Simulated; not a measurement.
# The substitutional impurity Se_O in MgO (Fm-3m) at charge +1

Wanted: the geometry of Se_O at charge +1 in MgO (Fm-3m), and the states that it brings. We take a cell of 54 host atoms with 1 O taken out and 1 Se put in.

Program: an electronic-structure code. Level of theory: plane-wave PAW DFT, r2SCAN; relaxation and single points of a defect supercell at fixed charge in a uniform background. Results are calculated unless marked as measured.

## (1) Starting point

The cell holds 54 atoms: 27 Mg, 26 O and 1 Se. Its edges and angles: a = 8.925 Å, b = 8.925 Å, c = 8.925 Å, α = 60.0°, β = 60.0°, γ = 60.0°. It derives from MgO (space group Fm-3m). Nearest the centre at fractional (0.500, 0.500, 0.500): Se28 at 0.00 Å, Mg51 at 2.10 Å, Mg47 at 2.10 Å, Mg35 at 2.10 Å, Mg45 at 2.10 Å, Mg29 at 2.10 Å, Mg33 at 2.10 Å, O30 at 2.98 Å. The cell carries charge +1.

Screening for the image-charge correction: ε∞ = 3.24, ε0 = 10.37, from a response run on this crystal (DFPT, PBEsol) at that run's own cell.

The cell's shortest repeat is 8.9 Å.

The total moment is held at 1 μB.

## (2) Relaxation, r2SCAN

Random displacements of about 0.05 Å break the site symmetry at the start, so that the relaxation can reach a distorted minimum if there is one. Forces are taken at one point at (¼, ¼, ¼). The cell holds 1 electron fewer than the neutral one, with a uniform background that keeps it neutral on the whole. The electron count is odd, so at least one spin is unpaired; this run locks the moment at 1 μB.

Input file qp1_M1.relax/input.yaml:

```yaml
crystal:
  lattice:
    - [0.0, 6.31124291, 6.31124291]
    - [6.31124291, 0.0, 6.31124291]
    - [6.31124291, 6.31124291, 0.0]
  atoms:
    - { symbol: Mg, position: [0.0, 0.0, 0.0] }
    - { symbol: O, position: [0.16666667, 0.16666667, 0.16666667] }
    - { symbol: Mg, position: [0.0, 0.0, 0.33333333] }
    - { symbol: O, position: [0.16666667, 0.16666667, 0.5] }
    - { symbol: Mg, position: [0.0, 0.0, 0.66666667] }
    - { symbol: O, position: [0.16666667, 0.16666667, 0.83333333] }
    - { symbol: Mg, position: [0.0, 0.33333333, 0.0] }
    - { symbol: O, position: [0.16666667, 0.5, 0.16666667] }
    - { symbol: Mg, position: [0.0, 0.33333333, 0.33333333] }
    - { symbol: O, position: [0.16666667, 0.5, 0.5] }
    - { symbol: Mg, position: [0.0, 0.33333333, 0.66666667] }
    - { symbol: O, position: [0.16666667, 0.5, 0.83333333] }
    - { symbol: Mg, position: [0.0, 0.66666667, 0.0] }
    - { symbol: O, position: [0.16666667, 0.83333333, 0.16666667] }
    - { symbol: Mg, position: [0.0, 0.66666667, 0.33333333] }
    - { symbol: O, position: [0.16666667, 0.83333333, 0.5] }
    - { symbol: Mg, position: [0.0, 0.66666667, 0.66666667] }
    - { symbol: O, position: [0.16666667, 0.83333333, 0.83333333] }
    - { symbol: Mg, position: [0.33333333, 0.0, 0.0] }
    - { symbol: O, position: [0.5, 0.16666667, 0.16666667] }
    - { symbol: Mg, position: [0.33333333, 0.0, 0.33333333] }
    - { symbol: O, position: [0.5, 0.16666667, 0.5] }
    - { symbol: Mg, position: [0.33333333, 0.0, 0.66666667] }
    - { symbol: O, position: [0.5, 0.16666667, 0.83333333] }
    - { symbol: Mg, position: [0.33333333, 0.33333333, 0.0] }
    - { symbol: O, position: [0.5, 0.5, 0.16666667] }
    - { symbol: Mg, position: [0.33333333, 0.33333333, 0.33333333] }
    - { symbol: Se, position: [0.5, 0.5, 0.5] }
    - { symbol: Mg, position: [0.33333333, 0.33333333, 0.66666667] }
    - { symbol: O, position: [0.5, 0.5, 0.83333333] }
    - { symbol: Mg, position: [0.33333333, 0.66666667, 0.0] }
    - { symbol: O, position: [0.5, 0.83333333, 0.16666667] }
    - { symbol: Mg, position: [0.33333333, 0.66666667, 0.33333333] }
    - { symbol: O, position: [0.5, 0.83333333, 0.5] }
    - { symbol: Mg, position: [0.33333333, 0.66666667, 0.66666667] }
    - { symbol: O, position: [0.5, 0.83333333, 0.83333333] }
    - { symbol: Mg, position: [0.66666667, 0.0, 0.0] }
    - { symbol: O, position: [0.83333333, 0.16666667, 0.16666667] }
    - { symbol: Mg, position: [0.66666667, 0.0, 0.33333333] }
    - { symbol: O, position: [0.83333333, 0.16666667, 0.5] }
    - { symbol: Mg, position: [0.66666667, 0.0, 0.66666667] }
    - { symbol: O, position: [0.83333333, 0.16666667, 0.83333333] }
    - { symbol: Mg, position: [0.66666667, 0.33333333, 0.0] }
    - { symbol: O, position: [0.83333333, 0.5, 0.16666667] }
    - { symbol: Mg, position: [0.66666667, 0.33333333, 0.33333333] }
    - { symbol: O, position: [0.83333333, 0.5, 0.5] }
    - { symbol: Mg, position: [0.66666667, 0.33333333, 0.66666667] }
    - { symbol: O, position: [0.83333333, 0.5, 0.83333333] }
    - { symbol: Mg, position: [0.66666667, 0.66666667, 0.0] }
    - { symbol: O, position: [0.83333333, 0.83333333, 0.16666667] }
    - { symbol: Mg, position: [0.66666667, 0.66666667, 0.33333333] }
    - { symbol: O, position: [0.83333333, 0.83333333, 0.5] }
    - { symbol: Mg, position: [0.66666667, 0.66666667, 0.66666667] }
    - { symbol: O, position: [0.83333333, 0.83333333, 0.83333333] }
  host:
    repeats: [3, 3, 3]
    atoms:
      - { symbol: Mg, position: [0.0, 0.0, 0.0] }
      - { symbol: O, position: [0.5, 0.5, 0.5] }
total_charge: 1
basis:
  ecutwfc: 500
  xc_grid: 2
hamiltonian:
  xc: r2scan
  pseudopotentials: { kind: paw, paw: { folder: soft_1 } }
kpoints:
  mp_grid: { grid: [1, 1, 1], shift: [0.25, 0.25, 0.25] }
magnetization:
  spin_polarized: true
  initial_magnetization: 1
  spin_locking: { lock_magnetization: hard }
scf:
  occupations: { method: fixed }
  max_iter: 100
output:
  forces: true
  charged_corrections:
    epsilon: 3.24
    static_epsilon: 10.37
    defect_position: [0.5, 0.5, 0.5]
relax:
  f_tol: 0.02
  max_steps: 80
  random_displacement: { amplitude: 0.05, seed: 7939 }
checkpoint:
  write: "../qp1_M1.relax.run"
  compress: false
  write_wavefunctions: true
  write_every: 100000
```

Launch:

```bash
dft run input.yaml --threads 4 --pin off --max-ram 7536MiB --backend cpu --events-out ev --progress --plain --runs-dir out
```

Numbers of over 12 decimals in the logs are rounded to 6 here.

Output:

```text
[... repeated set-up lines and file paths are left out, and long positions are rounded to six places ...]
Warning: This run holds its total moment fixed (magnetization.spin_locking.lock_magnetization: hard) and mixes its density by anderson or broyden (scf.mixing.algorithm, typed or taken by auto). [...]
Engine: dft, aarch64-unknown-linux-gnu
Pseudopotentials: kind: paw
Pseudopotential: Mg, paw, valence charge 10, recommended cutoff 500 eV (meta_gga), soft_1/Mg.paw
Pseudopotential: O, paw, valence charge 6, recommended cutoff 500 eV (meta_gga), soft_1/O.paw
Pseudopotential: Se, paw, valence charge 16, recommended cutoff 500 eV (meta_gga), soft_1/Se.paw
Functional definition: r2SCAN
  parameter k0 = 0.174
  parameter k1 = 0.065
  parameter a1 = 4.9479
  exchange = r2scan_x(k0 = k0, k1 = k1, a1 = a1)
  correlation = r2scan_c
Crystal: 54 atoms, lattice volume = 502.776 Å³
Basis set: ecut = 500 eV, 12675 PW (Γ), exchange–correlation on 144×144×144 points (8 copies of the dense FFT grid, shifted against one another)
Bands: 275, of which v1, the nominal top of the filled ones, is band 221 counted from 1 (220 counted from 0)
Symmetry: 1 space group operations
k-points: 1
Non-local potential: Mg, projectors of the file, l = 0: 3, l = 1: 2, l = 2: 1
Non-local potential: O, projectors of the file, l = 0: 2, l = 1: 2, l = 2: 1
Non-local potential: Se, projectors of the file, l = 0: 2, l = 1: 2, l = 2: 3, l = 3: 1
PAW form: soft (Blöchl's): semilocal exchange-correlation on the pseudo side does not see the compensation charge
PAW frozen core: Mg, regenerated for the run's functional (the file was generated under x = pbe(κ = 0.804, μ = 0.219515), c = pbe(β = 0.066725))
PAW frozen core: O, regenerated for the run's functional (the file was generated under x = pbe(κ = 0.804, μ = 0.219515), c = pbe(β = 0.066725))
PAW frozen core: Se, regenerated for the run's functional (the file was generated under x = pbe(κ = 0.804, μ = 0.219515), c = pbe(β = 0.066725))
PAW one-centre angular grid: Mg, 302 points (default); XC on 224 Gauss nodes
PAW one-centre angular grid: O, 302 points (default); XC on 160 Gauss nodes
PAW one-centre angular grid: Se, 590 points (default); XC on 160 Gauss nodes
Initial density: superposition of atomic densities (chi_scale 0.1, normalization cell, long waves kept (reshape's long-wave potential 0.34 eV rms))
Starting moments: Σ|m| = 1 μB on 54 of 54 sites
Initial wavefunctions: pseudopotential atomic-orbital guess
Functional: x = r2scan, c = r2scan; τ floored in thin density (d = 2e-4 eV/Å³)
SCF iter   1: F=—  HF=-72353.181411 eV  |F-HF|=—  |Δ(HF+E_count)|=         —  Δρ=4.43e-2 (↑4.05e-2 ↓4.43e-2)  dr2=2.38e1  dr2_τ=4.32e-1  dr2_m=8.22e-2  M=1.000 μB ∫|m|=1.037 μB  β_m=1.20  ethr=3.10e-3  ⟨swp⟩=5.0  Hψ=1592  notcnv=0  defer=100
preconditioner: auto → Resta (q_TF=auto, 2.669 Å⁻¹)  ε∞=3.1  [insulator: Δε(μ)=0.048 eV  Ē_g=16.686 eV  n_scr=168 (ndim 8)  ℏωp=24.3 eV  f_vac=0.000  ε∞_Penn≈3.1]
spin=Collinear: Resta preconditioning applied to the charge; magnetization (m = ρ↑ − ρ↓) channel mixes plain (no charge-response kernel on spin).
SCF iter   2: F=—  HF=-72357.406086 eV  |F-HF|=—  |Δ(HF+E_count)|=    4.22e0  Δρ=2.97e-2 (↑2.97e-2 ↓2.90e-2)  dr2=1.23e1  dr2_τ=8.50e-2  dr2_m=3.09e-3  M=1.000 μB ∫|m|=1.163 μB  β_m=1.20  ethr=3.10e-3  ⟨swp⟩=3.0  Hψ=1038  notcnv=0  defer=102  κ⁻¹=1.0e0(r=1)
SCF iter   3: F=—  HF=-72360.731661 eV  |F-HF|=—  |Δ(HF+E_count)|=    3.33e0  Δρ=1.32e-2 (↑8.37e-3 ↓1.32e-2)  dr2=1.67e0  dr2_τ=2.72e-2  dr2_m=1.11e-1  M=1.000 μB ∫|m|=1.257 μB  β_m=1.20  ethr=2.79e-3  ⟨swp⟩=2.5  Hψ=985  notcnv=0  defer=103  κ⁻¹=6.5e-2(r=2)
SCF iter   4: F=—  HF=-72361.292702 eV  |F-HF|=—  |Δ(HF+E_count)|=   5.61e-1  Δρ=6.46e-3 (↑6.46e-3 ↓6.26e-3)  dr2=6.40e-1  dr2_τ=9.28e-3  dr2_m=3.44e-3  M=1.000 μB ∫|m|=1.227 μB  β_m=1.20  ethr=3.79e-4  ⟨swp⟩=2.0  Hψ=981  notcnv=0  defer=105  κ⁻¹=4.2e-2(r=3)
SCF iter   5: F=—  HF=-72361.612036 eV  |F-HF|=—  |Δ(HF+E_count)|=   3.19e-1  Δρ=4.29e-3 (↑3.57e-3 ↓4.29e-3)  dr2=1.56e-1  dr2_τ=3.80e-3  dr2_m=7.04e-3  M=1.000 μB ∫|m|=1.194 μB  β_m=1.20  ethr=1.45e-4  ⟨swp⟩=2.0  Hψ=849  notcnv=0  defer=105  κ⁻¹=1.1e-2(r=4)
SCF iter   6: F=—  HF=-72361.691022 eV  |F-HF|=—  |Δ(HF+E_count)|=   7.90e-2  Δρ=2.33e-3 (↑2.33e-3 ↓2.27e-3)  dr2=4.79e-2  dr2_τ=9.21e-4  dr2_m=8.39e-4  M=1.000 μB ∫|m|=1.191 μB  β_m=1.20  ethr=3.54e-5  ⟨swp⟩=2.0  Hψ=651  notcnv=0  defer=105  κ⁻¹=2.9e-3(r=5)
SCF iter   7: F=—  HF=-72361.716044 eV  |F-HF|=—  |Δ(HF+E_count)|=   2.50e-2  Δρ=1.09e-3 (↑9.77e-4 ↓1.09e-3)  dr2=1.13e-2  dr2_τ=2.10e-4  dr2_m=6.31e-4  M=1.000 μB ∫|m|=1.179 μB  β_m=1.20  ethr=1.09e-5  ⟨swp⟩=2.0  Hψ=717  notcnv=0  defer=105  κ⁻¹=6.2e-4(r=6)
SCF iter   8: F=—  HF=-72361.721490 eV  |F-HF|=—  |Δ(HF+E_count)|=   5.45e-3  Δρ=4.54e-4 (↑3.21e-4 ↓4.54e-4)  dr2=1.79e-3  dr2_τ=3.67e-5  dr2_m=1.41e-4  M=1.000 μB ∫|m|=1.174 μB  β_m=1.20  ethr=2.57e-6  ⟨swp⟩=2.0  Hψ=902  notcnv=0  defer=105  κ⁻¹=1.2e-4(r=7)
SCF iter   9: F=—  HF=-72361.723159 eV  |F-HF|=—  |Δ(HF+E_count)|=   1.67e-3  Δρ=2.38e-4 (↑2.10e-4 ↓2.38e-4)  dr2=5.93e-4  dr2_τ=1.28e-5  dr2_m=1.51e-5  M=1.000 μB ∫|m|=1.175 μB  β_m=1.20  ethr=4.06e-7  ⟨swp⟩=2.0  Hψ=836  notcnv=0  defer=105  κ⁻¹=2.9e-5(r=8)
SCF iter  10: F=—  HF=-72361.723771 eV  |F-HF|=—  |Δ(HF+E_count)|=   6.12e-4  Δρ=1.29e-4 (↑1.19e-4 ↓1.29e-4)  dr2=1.35e-4  dr2_τ=3.73e-6  dr2_m=4.44e-6  M=1.000 μB ∫|m|=1.175 μB  β_m=1.20  ethr=1.34e-7  ⟨swp⟩=2.0  Hψ=841  notcnv=0  defer=105  κ⁻¹=8.0e-6(r=8)
SCF iter  11: F=—  HF=-72361.723962 eV  |F-HF|=—  |Δ(HF+E_count)|=   1.91e-4  Δρ=5.84e-5 (↑5.84e-5 ↓5.64e-5)  dr2=2.74e-5  dr2_τ=8.89e-7  dr2_m=9.18e-7  M=1.000 μB ∫|m|=1.176 μB  β_m=1.20  ethr=3.06e-8  ⟨swp⟩=2.0  Hψ=758  notcnv=0  defer=105  κ⁻¹=3.9e-5(r=8)
SCF iter  12: F=—  HF=-72361.724001 eV  |F-HF|=—  |Δ(HF+E_count)|=   3.85e-5  Δρ=3.13e-5 (↑2.88e-5 ↓3.13e-5)  dr2=6.94e-6  dr2_τ=1.87e-7  dr2_m=4.97e-7  M=1.000 μB ∫|m|=1.176 μB  β_m=1.20  ethr=2.27e-9  ⟨swp⟩=4.0  Hψ=1461  notcnv=0  κ⁻¹=1.2e-5(r=8)
SCF iter  13: F=-72361.724008 eV  HF=-72361.724006 eV  |F-HF|=2.03e-6  |Δ(HF+E_count)|=   5.44e-6  Δρ=1.63e-5 (↑1.50e-5 ↓1.63e-5)  dr2=1.88e-6  dr2_τ=4.33e-8  dr2_m=3.97e-8  M=1.000 μB ∫|m|=1.176 μB  ethr=1.57e-9  ⟨swp⟩=3.0  Hψ=1411  notcnv=0
SCF 1 converged in 13 iterations: F = -72361.724008 eV  dr2 = 1.88e-6
  greatest PAW one-centre occupation: 1.000 electrons in one spin orbital (limit 2), on the Mg atom at site 32 (counted from 0), in its partial waves of l = 0
[...]
SCF iter   4: F=—  HF=-72366.799966 eV  |F-HF|=—  |Δ(HF+E_count)|=   5.69e-4  Δρ=1.91e-5 (↑1.39e-5 ↓1.91e-5)  dr2=2.25e-6  dr2_τ=5.44e-8  dr2_m=3.81e-7  M=1.000 μB ∫|m|=1.165 μB  β_m=1.20  ethr=6.85e-9  ⟨swp⟩=2.0  Hψ=899  notcnv=0  defer=92  κ⁻¹=7.3e-3(r=3)
SCF iter   5: F=—  HF=-72366.799967 eV  |F-HF|=—  |Δ(HF+E_count)|=   1.36e-6  Δρ=2.02e-5 (↑9.23e-6 ↓2.02e-5)  dr2=2.75e-6  dr2_τ=3.45e-8  dr2_m=3.60e-7  M=1.000 μB ∫|m|=1.165 μB  β_m=1.20  ethr=5.11e-10  ⟨swp⟩=2.0  Hψ=647  notcnv=0  defer=92  κ⁻¹=9.2e-4(r=4)
SCF iter   6: F=—  HF=-72366.799968 eV  |F-HF|=—  |Δ(HF+E_count)|=   3.69e-7  Δρ=1.68e-5 (↑7.21e-6 ↓1.68e-5)  dr2=2.07e-6  dr2_τ=2.03e-8  dr2_m=2.01e-7  M=1.000 μB ∫|m|=1.165 μB  β_m=1.20  ethr=5.11e-10  ⟨swp⟩=2.0  Hψ=635  notcnv=0  defer=92  κ⁻¹=3.1e-4(r=5)
SCF iter   7: F=—  HF=-72366.799968 eV  |F-HF|=—  |Δ(HF+E_count)|=   1.51e-7  Δρ=6.23e-6 (↑6.23e-6 ↓6.01e-6)  dr2=3.81e-7  dr2_τ=5.31e-9  dr2_m=5.12e-9  M=1.000 μB ∫|m|=1.165 μB  β_m=1.20  ethr=4.69e-10  ⟨swp⟩=2.0  Hψ=841  notcnv=0  defer=92  κ⁻¹=1.2e-4(r=6)
SCF iter   8: F=—  HF=-72366.799968 eV  |F-HF|=—  |Δ(HF+E_count)|=   1.29e-7  Δρ=5.30e-6 (↑2.98e-6 ↓5.30e-6)  dr2=1.78e-7  dr2_τ=3.20e-9  dr2_m=2.14e-8  M=1.000 μB ∫|m|=1.165 μB  β_m=1.20  ethr=8.65e-11  ⟨swp⟩=2.0  Hψ=834  notcnv=0  defer=92  κ⁻¹=6.2e-5(r=7)
SCF iter   9: F=—  HF=-72366.799968 eV  |F-HF|=—  |Δ(HF+E_count)|=   4.74e-8  Δρ=1.91e-6 (↑1.91e-6 ↓1.90e-6)  dr2=3.40e-8  dr2_τ=6.94e-10  dr2_m=7.36e-10  M=1.000 μB ∫|m|=1.165 μB  β_m=1.20  ethr=2.27e-11  ⟨swp⟩=4.0  Hψ=1549  notcnv=0  κ⁻¹=2.6e-5(r=8)
SCF iter  10: F=-72366.799968 eV  HF=-72366.799968 eV  |F-HF|=3.20e-9  |Δ(HF+E_count)|=   1.41e-8  Δρ=6.73e-7 (↑6.73e-7 ↓6.50e-7)  dr2=4.20e-9  dr2_τ=1.18e-10  dr2_m=2.47e-10  M=1.000 μB ∫|m|=1.165 μB  ethr=7.70e-12  ⟨swp⟩=3.0  Hψ=1386  notcnv=0
SCF 7 converged in 10 iterations: F = -72366.799968 eV  dr2 = 4.20e-9
relax step   7: F+E_penalty+E_count = -72366.79996796 eV  Δ(F+E_penalty+E_count) = -4.252e-4 eV  max|allowed force component| = 1.004e-2 eV/Å  Δτ_max = 0.0029 Å  (10 SCF iters, accepted)
NSCF: frozen V_eff on 1 k-points
the band table was solved once a step of the walk had ended and its energy, with any forces and stress, was formed, with the checks that follow a solve (2268 applications of the Hamiltonian). They found nothing against the state; [...]
iter 1 solved again at ethr=1.00e-12 eV; its pass at ethr=3.10e-3 eV (dr2=4.27e-9 eV) is discarded
SCF iter   1: F=—  HF=-72366.799968 eV  |F-HF|=—  |Δ(HF+E_count)|=         —  Δρ=6.72e-7 (↑6.72e-7 ↓6.50e-7)  dr2=4.20e-9  dr2_τ=1.17e-10  dr2_m=2.47e-10  M=1.000 μB ∫|m|=1.165 μB  β_m=1.20  ethr=1.00e-12  ⟨swp⟩=2.5  Hψ=1950  notcnv=0
SCF iter   2: F=-72366.799968 eV  HF=-72366.799968 eV  |F-HF|=2.08e-9  |Δ(HF+E_count)|=   2.23e-9  Δρ=4.58e-7 (↑4.58e-7 ↓4.57e-7)  dr2=1.98e-9  dr2_τ=5.80e-11  dr2_m=6.87e-11  M=1.000 μB ∫|m|=1.165 μB  ethr=1.00e-12  ⟨swp⟩=2.0  Hψ=999  notcnv=0
SCF 8 converged in 2 iterations: F = -72366.799968 eV  dr2 = 1.98e-9
NSCF: frozen V_eff on 1 k-points
the band table was solved once a step of the walk had ended and its energy, with any forces and stress, was formed, with the checks that follow a solve (1592 applications of the Hamiltonian). They found nothing against the state; [...]
SCF converged after 2 iterations
Stability not checked: this state was not tested for a lower state beside it, because the mixer in use, unlike msr1, does not test its closes by its own steps (another_mixer; see scf.mixing.algorithm and scf.lower_state_search)
Magnetization: 1.0000 μB (221.0000 up, 220.0000 down)
Absolute magnetization: 1.1564 μB (∫|ρ↑−ρ↓|, with the PAW one-centre terms)
Spin contamination: 0.0033 ħ² per cell (⟨S²⟩ above its minimum at these occupations)
Per-site moments (μB) at R_I (Å): [(-2.054804784711826e-5, 0.845851), (0.00153699, 0.860816), (-5.213766131242399e-6, 0.851924), [... 51 left out ...]
Free energy (F): -72366.799968 eV
Harris-Foulkes:  -72366.799968 eV  (|F-HF|=2.08e-9)
Internal energy: -72366.799968 eV  (E = F + TS)
E sigma→0 (E₀):  -72366.799968 eV
Fermi energy:    8.777210 (↑ 8.633880, ↓ 8.777210) eV
--- Per-component energies (eV) ---
  E_band       = -8638.372290
  E_kinetic    = 6554.765968
  E_local      = -47424.581496  (includes V_loc(G=0)·N_el)
  E_nonlocal   = 6252.086902
  E_hartree    = 16248.728417
  E_xc         = -2673.892437
  E_vxc        = -3831.417520  (∫ρ·V_xc dr)
  E_paw        = -14640.808373  (= ΣΔE_a)
  E_vpaw       = -2929.031064  (= ΣTr[D̂ρ^β])
  E_aug_tail   = 0.007084  (compensation charges beyond the density's cutoff)
  E_vtau       = 242.340939  (kinetic-family band-sum trace: ∫τ·v_τ [+ j·A + Jᵃ·Aᵃ] dr)
  E_ewald      = -36679.803187
  E_core_change = -3.302847  (= ΣΔE_core)
  E_smearing   = -0.000000  (= −TS)
  E_closure    = 0.000000  (closes the sum)
  E_deformation_potential = 18.782160  (in the stress; not in F)
  Σ components = -72366.799968   (vs F -72366.799968, Δ=0.00e0)
--- Forces (eV/Å), atoms counted from 1 ---
  atom   1  Mg     0.00037953     0.00023035    -0.00130710
  atom   2  O     -0.00237866    -0.00035416     0.00316715
  [... 9 atoms left out ...]
  atom  12  O     -0.00193740    -0.00198925     0.00123986
  [... 15 atoms left out ...]
  atom  28  Se    -0.00825720    -0.00619080     0.00784857
  atom  29  Mg     0.00207063    -0.00394213     0.00265042
  atom  30  O     -0.00085055    -0.00544505     0.00437852
  [... 1 atom left out ...]
  atom  32  O     -0.00071519    -0.00137243    -0.00117498
  atom  33  Mg     0.00693984     0.00592796     0.00066262
  [... 1 atom left out ...]
  atom  35  Mg    -0.00233203     0.00483750    -0.00215763
  [... 9 atoms left out ...]
  atom  45  Mg     0.00278090    -0.00629375    -0.00026472
  [... 1 atom left out ...]
  atom  47  Mg    -0.00549941    -0.00237663    -0.00703702
  [... 3 atoms left out ...]
  atom  51  Mg     0.00596527     0.01040005    -0.00269212
  [... 3 atoms left out ...]
  max |Σ_I F_I| component: 3.57e-2 eV/Å
--- Charged-cell corrections in eV (Makov–Payne, q = +1.000 e, ε = 10.370) ---
  F (periodic)     = -72366.799968  (uncorrected; the corrections below are reported, never added to it)
  E_corr1          = +0.252188  (monopole, q²α_M/2εL)
  F Makov-Payne    = -72366.547780  (F + E_corr1; no measured alignment; for a localised charge, not one spread in a band: unchecked)
  no potential alignment in this run, which stands beside a crystal: run the host's input off dft write-host-input, and read the two finished runs by dft place-levels (neither reads a slab, a wire or a sheet, whose cell leaves a vacuum)
--- Band table (eV) ---
  k-point 0 ↑: bands = ["-67.0129", "-67.0126", "-66.9629", "-66.9620", [... 267 left out ...] "21.5984", "21.6392", "21.6645", "21.8306"]
  k-point 0 ↓: bands = ["-67.0114", "-67.0110", "-66.9622", "-66.9612", [... 267 left out ...] "21.6081", "21.6475", "21.6714", "21.8462"]
--- Relaxed structure (7 steps of the walk, 7 accepted, 0 SCFs on fresh bases) ---
  F+E_penalty+E_count = -72366.79996796 eV   max|allowed force component| = 1.004e-2 eV/Å
  atoms:
    - { symbol: Mg, position: [0.000593, -0.001166, -2.028732946044305e-5] }
    - { symbol: O, position: [0.166577, 0.166663, 0.164590] }
    [... 9 atoms left out ...]
    - { symbol: O, position: [0.167618, 0.498767, 0.832525] }
    [... 15 atoms left out ...]
    - { symbol: Se, position: [0.500437, 0.498804, 0.500195] }
    - { symbol: Mg, position: [0.317363, 0.310699, 0.680135] }
    - { symbol: O, position: [0.500786, 0.499549, 0.835938] }
    [... 1 atom left out ...]
    - { symbol: O, position: [0.500754, 0.835219, 0.164497] }
    - { symbol: Mg, position: [0.313760, 0.682489, 0.317961] }
    [... 1 atom left out ...]
    - { symbol: Mg, position: [0.318320, 0.689053, 0.680141] }
    [... 9 atoms left out ...]
    - { symbol: Mg, position: [0.682827, 0.308763, 0.319822] }
    [... 1 atom left out ...]
    - { symbol: Mg, position: [0.687554, 0.315228, 0.681855] }
    [... 3 atoms left out ...]
    - { symbol: Mg, position: [0.683780, 0.686864, 0.319609] }
    [... 3 atoms left out ...]
```

It took 4.5 min on 4 threads of Arm Neoverse V1, shared host; peak memory 2.5 GiB; 18 min of CPU time.

Relaxation path:

```csv
step,energy less that of the first step (eV),largest force component (eV/Å)
1,0.0000,8.2705
2,-4.2633,2.1268
3,-4.5596,1.0347
4,-5.0581,0.1425
5,-5.0727,0.0527
6,-5.0755,0.0256
7,-5.0760,0.0100
```

The atoms that moved most (Å, from the sites as typed, ahead of the random displacement, the mean shift of all atoms taken out):

```csv
atom,dx,dy,dz,length
Mg29,-0.050,-0.019,-0.240,0.246
Mg51,0.048,0.018,0.239,0.245
Mg35,0.234,-0.013,0.050,0.240
Mg45,-0.233,0.013,-0.049,0.238
Mg47,-0.011,0.224,0.021,0.225
Mg33,0.010,-0.224,-0.020,0.225
O6,-0.003,-0.002,-0.053,0.053
O50,0.003,0.002,0.053,0.053
```

The largest force component ends at 0.0100 eV/Å, within the tolerance of 0.02 eV/Å. The energy fell by 5.08 eV, counted from the randomly displaced start.

Neighbours of Se28 at the end:

```csv
atom,distance (Å)
Mg47,2.328
Mg33,2.328
Mg35,2.337
Mg45,2.338
Mg29,2.343
Mg51,2.345
O12,2.968
O44,2.972
O24,2.997
O32,2.999
O30,3.002
O26,3.003
O10,3.016
O46,3.017
O16,3.018
O40,3.018
```

(Continued in part 2 of 2.)

[Logs are printed without paths, hosts, clocks, repeated set-up lines and the standing remarks that a program may print on its own settings, such as how far it seeks lower states.]

[Hosts, paths, dates, database ids (printed as entryN), source tags and the programs' standing remarks are cut or masked in the printed files.]

[A defect's name tells the site on which it was built; relaxed atoms can leave that site.]

[For some hosts the program warned that the k-mesh of the response run may be too coarse for force constants and the static dielectric constant; such warnings are not shown here.]
